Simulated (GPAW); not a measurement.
# Near-edge structure at the P K edge of SnP (I4mm), part 2 of 2

Aim: the near-edge shape at the P K edge of SnP (I4mm), and what the core hole does to it.

GPAW 26.7.0; X-ray absorption from dipole matrix elements to empty bands, plane-wave PAW LDA.

So far. Step 5 (Spectrum with XCH, P atom 2): Main maxima below 24 eV (height): 3.8 eV (2.43), 12.4 eV (0.87) and 15.4 eV (0.89).  Step 5 (Spectrum with XCH, P atom 2): The total-energy difference is 2146.45 eV. One term is added: -15.84 eV, since the hole is spin-paired here and a spin-polarised one costs that much less in the free atom (computed apart). The photon energy is then 2130.61 eV.

## 8. Spectrum with XCH, P atom 2

This attempt departs from the first core-hole run: charge keyword to -2.

File xas.py:

```python
import numpy as np
from ase import Atoms
from ase.parallel import parprint, paropen
from gpaw import GPAW, PW, FermiDirac, Mixer, MixerDif, setup_paths
from gpaw.test import gen
setup_paths.insert(0, '.')
gen('P', name='fch1s', xcname='LDA', corehole=(1, 0, 1), write_xml=True)
from gpaw.mpi import world
world.barrier()

atoms = Atoms('Sn4P4',
    cell=[[3.831, -3.831, 0],
     [-3.831, -3.831, 0],
     [0, 3.831, -5.963]],
    scaled_positions=[[0, 0, 0],
     [0.75, 0.25, 0.5],
     [0.5, 0.5, 0],
     [0.25, 0.75, 0.5],
     [0.786, 0.786, 0.572],
     [0.536, 0.036, 0.072],
     [0.286, 0.286, 0.572],
     [0.036, 0.536, 0.072]],
    pbc=True)
atoms.calc = calc = GPAW(legacy_gpaw=True, mode=PW(430, force_complex_dtype=True), xc='LDA', setups={4: 'fch1s'},
    kpts={'size': (5, 5, 5), 'gamma': True}, occupations=FermiDirac(0.1),
    charge=-2, mixer=Mixer(0.1, 5, 50), maxiter=150,
    convergence={'density': 0.0001, 'eigenstates': 1e-6}, txt='scf.txt')
energy = atoms.get_potential_energy() + calc.get_reference_energy()
ef = calc.get_fermi_level()
out = dict(energy=energy, fermi=ef, forces=atoms.get_forces().tolist())
parprint(f'all-electron energy {energy:.4f} eV, Fermi level {ef:.4f} eV')
ev = np.array([[calc.get_eigenvalues(k, s) for k in range(len(calc.get_ibz_k_points()))] for s in range(calc.get_number_of_spins())])
out['homo'], out['lumo'], out['counts'] = ev[ev < ef].max(), ev[ev > ef].min(), sorted(set((ev < ef).sum((0, 2)).tolist()))
out['filled'] = (ev[:, 0] < ef).sum(1).tolist()

from ase.units import Ha
from gpaw.xas import dipole_matrix_elements
nb = int(calc.get_number_of_electrons() / 2) + 107
top, nb = nb, nb + 8 + nb // 12
nscf = calc.fixed_density(kpts={'size': (4, 4, 4), 'gamma': True}, nbands=nb,
    convergence={'bands': top, 'eigenstates': 5e-3}, maxiter=60, txt='nscf.txt')
cell = atoms.cell.array
ops = [cell.T @ U.T @ np.linalg.inv(cell.T) for U in nscf.wfs.kd.symmetry.op_scc]
E = np.arange(-6, 34, 0.1)
fwhm = np.interp(E, [4, 25], [0.9, 3.5])
Y, X, zero, highest = 0, 0, 1e9, 1e9
for spin in range(nscf.get_number_of_spins()):
    wfs = nscf.wfs
    mine = wfs.bd.get_slice()  # this rank's bands
    A = dipole_matrix_elements(wfs.setups[4])
    eps = np.zeros((wfs.kd.nibzkpts, nb))
    d = np.zeros((3, A.shape[1], wfs.kd.nibzkpts, nb), complex)
    for kpt in wfs.kpt_u:
        if kpt.s == spin and 4 in kpt.P_ani:
            eps[kpt.k, mine] = kpt.eps_n * Ha
            d[:, :, kpt.k, mine] = (kpt.weight * wfs.nspins / 2) ** 0.5 * np.inner(A, kpt.P_ani[4])
    world.sum(eps)
    world.sum(d)
    T = np.einsum('amkn,bmkn->abkn', d, d.conj()).real
    T = sum(np.einsum('ai,ijkn,bj->abkn', R, T, R) for R in ops) / len(ops)
    empty = eps > ef
    zero, highest = min(zero, eps[empty].min()), min(highest, eps[:, top - 1].min())
    lines = [(eps, T, empty)] if spin == 0 else lines + [(eps, T, empty)]
for eps, T, empty in lines:
    f = np.einsum('aakn->akn', T).reshape(3, -1)
    x = eps.ravel() - zero
    w = np.interp(x, E, fwhm) / 2.35482
    g = np.exp(-0.5 * ((E[:, None] - x) / w) ** 2) / (w * (2 * np.pi) ** 0.5)
    Y = Y + (f * empty.ravel()) @ g.T
    X = X + (f * ~empty.ravel()) @ g.T
out.update(E=E.round(2).tolist(), xas=Y.tolist(), xes=X.tolist(), zero=zero, valid=highest - zero, nk=len(eps), nb=nb)
for i in range(0, len(E), 10):
    parprint(f'{E[i]:7.2f}', *(f'{v:10.3e}' for v in Y[:, i]))
import json
with paropen('out.json', 'w') as f:
    json.dump(out, f)
```

On the command line:

```bash
$ OMP_NUM_THREADS=1 mpirun -n 4 gpaw python xas.py
```

Elapsed: 56 s, on 4 MPI ranks of Intel Xeon Platinum 8488C (Sapphire Rapids), shared host; peak memory 0.36 GiB.

The run finished. A setting was moved off its sound value on purpose, so it serves as a test and not as the result.

The fault put into the input: the charge keyword adds two electrons for one core hole.

This run also has another mesh (4×4×4 against 6×6×6), so the 11 % r.m.s. difference can't be laid on the changed setting alone. The highest intensity below 16 eV goes from 3.8 eV (2.43) to 3.7 eV (2.59).

```
E (eV)  first run  this run
  -2.0       0.00      0.00
  -0.5       0.11      0.09
   1.0       0.66      0.66
   2.5       2.03      2.20
   4.0       2.37      2.29
   5.5       1.45      1.30
   7.0       0.93      0.81
   8.5       0.45      0.47
  10.0       0.49      0.52
  11.5       0.80      0.85
  13.0       0.85      0.81
  14.5       0.83      0.91
  16.0       0.86      0.80
  17.5       0.78      0.78
  19.0       0.79      0.80
  20.5       0.84      0.86
  22.0       0.91      0.93
  23.5       1.03      1.05
  25.0       1.11      1.10
  26.5       1.00      0.99
  28.0       0.86      0.84
  29.5       0.87      0.88
```

## 9. What the core hole does

Both curves are counted from their own zero, so only the shift of weight within the empty states shows.

```
E (eV)  no hole   XCH
  -2.0     0.00  0.00
  -1.0     0.00  0.01
   0.0     0.42  0.46
   1.0     1.16  0.66
   2.0     0.64  1.73
   3.0     1.47  2.07
   4.0     1.82  2.37
   5.0     1.99  1.54
   6.0     1.71  1.25
   7.0     1.36  0.93
   8.0     1.11  0.55
   9.0     0.69  0.43
  10.0     0.55  0.49
  11.0     0.60  0.70
  12.0     0.73  0.85
  13.0     0.81  0.85
  14.0     0.80  0.81
  15.0     0.78  0.87
  16.0     0.81  0.86
  17.0     0.79  0.79
  18.0     0.76  0.78
  19.0     0.73  0.79
  20.0     0.71  0.81
  21.0     0.72  0.86
  22.0     0.77  0.91
  23.0     0.84  0.99
  24.0     0.93  1.07
  25.0     1.01  1.11
  26.0     1.03  1.05
  27.0     0.98  0.94
  28.0     0.89  0.86
  29.0     0.82  0.85
  30.0     0.83  0.91
```

With each curve scaled to its own mean, the area from −2 to 6 eV with the hole is 9.4 against 8.4, and the centre of weight from −1 to 20 eV moves by -0.1 eV (first and strongest maxima below 20 eV: 0.8 eV (1.20), 4.6 eV (2.07) and 13.3 eV (0.82) without the hole, 3.8 eV (2.43), 12.4 eV (0.87) and 15.4 eV (0.89) with it); the shape changes all the same, by 34 % r.m.s.

## 10. Outcome

| Item | Value |
| --- | --- |
| absorber and edge | P K, atom 2 of the ground-state input (counted from 1) |
| surroundings | 1 Sn at 2.55 Å and 4 Sn at 2.74 Å (distorted square pyramidal, site symmetry 4mm) |
| highest intensity below 16 eV | 3.8 eV above the zero, height 2.43 |
| photon energy of the zero, with the added terms | 2130.6 eV (raw 2146.4 eV; LDA puts this hole about 8 eV below PBE, itself good to a few eV) |

What this shows: The P K edge of atom 2, with 1 Sn at 2.55 Å and 4 Sn at 2.74 Å (distorted square pyramidal, site symmetry 4mm), has its highest intensity of the first 16 eV at 3.8 eV above the zero, near 2134 eV in photon energy (LDA puts this hole about 8 eV below PBE, itself good to a few eV), 2.4 times the mean level of the first 20 eV (Gaussian full width 0.9 eV up to 4 eV, rising linearly to 3.5 eV at 25 eV). With each curve scaled to its own mean, the area from −2 to 6 eV with the hole is 9.4 against 8.4, and the centre of weight from −1 to 20 eV moves by -0.1 eV (first and strongest maxima below 20 eV: 0.8 eV (1.20), 4.6 eV (2.07) and 13.3 eV (0.82) without the hole, 3.8 eV (2.43), 12.4 eV (0.87) and 15.4 eV (0.89) with it); the shape changes all the same, by 34 % r.m.s. A cell with holes 3.8 Å apart changes the curve by 24 % r.m.s. (19 % after the best shift). At the P K edge of atom 2 polarisation matters most near 2.1 eV, where the curves differ by 1.5 on this scale. The primitive cell holds an odd number of electrons, so a spin-paired run has to come out metallic; that is right for a metal, but some such compounds are magnetic or distorted insulators. The holes are only 5.4 Å apart, so the shape is probably not converged with cell size; no larger cell was run here. Lifetime broadening is put in by hand, and intensities beyond about 20 eV depend on it and on the partial waves. The structure is a published determination, not relaxed.

[Logs are printed without paths, hosts, clocks, repeated set-up lines and the standing remarks that a program may print on its own settings, such as how far it seeks lower states.]

[Hosts, paths, dates, database ids (printed as entryN), source tags and the programs' standing remarks are cut or masked in the printed files.]

[Lists of maxima count a maximum above −3 eV only where it reaches 4 % of the highest in the window and stands out from its surroundings by 2 % of it (1.5 % where it reaches 55 %); shoulders and weaker maxima are passed over, and of the rest the first, up to two pre-edge ones and the few strongest are named.]
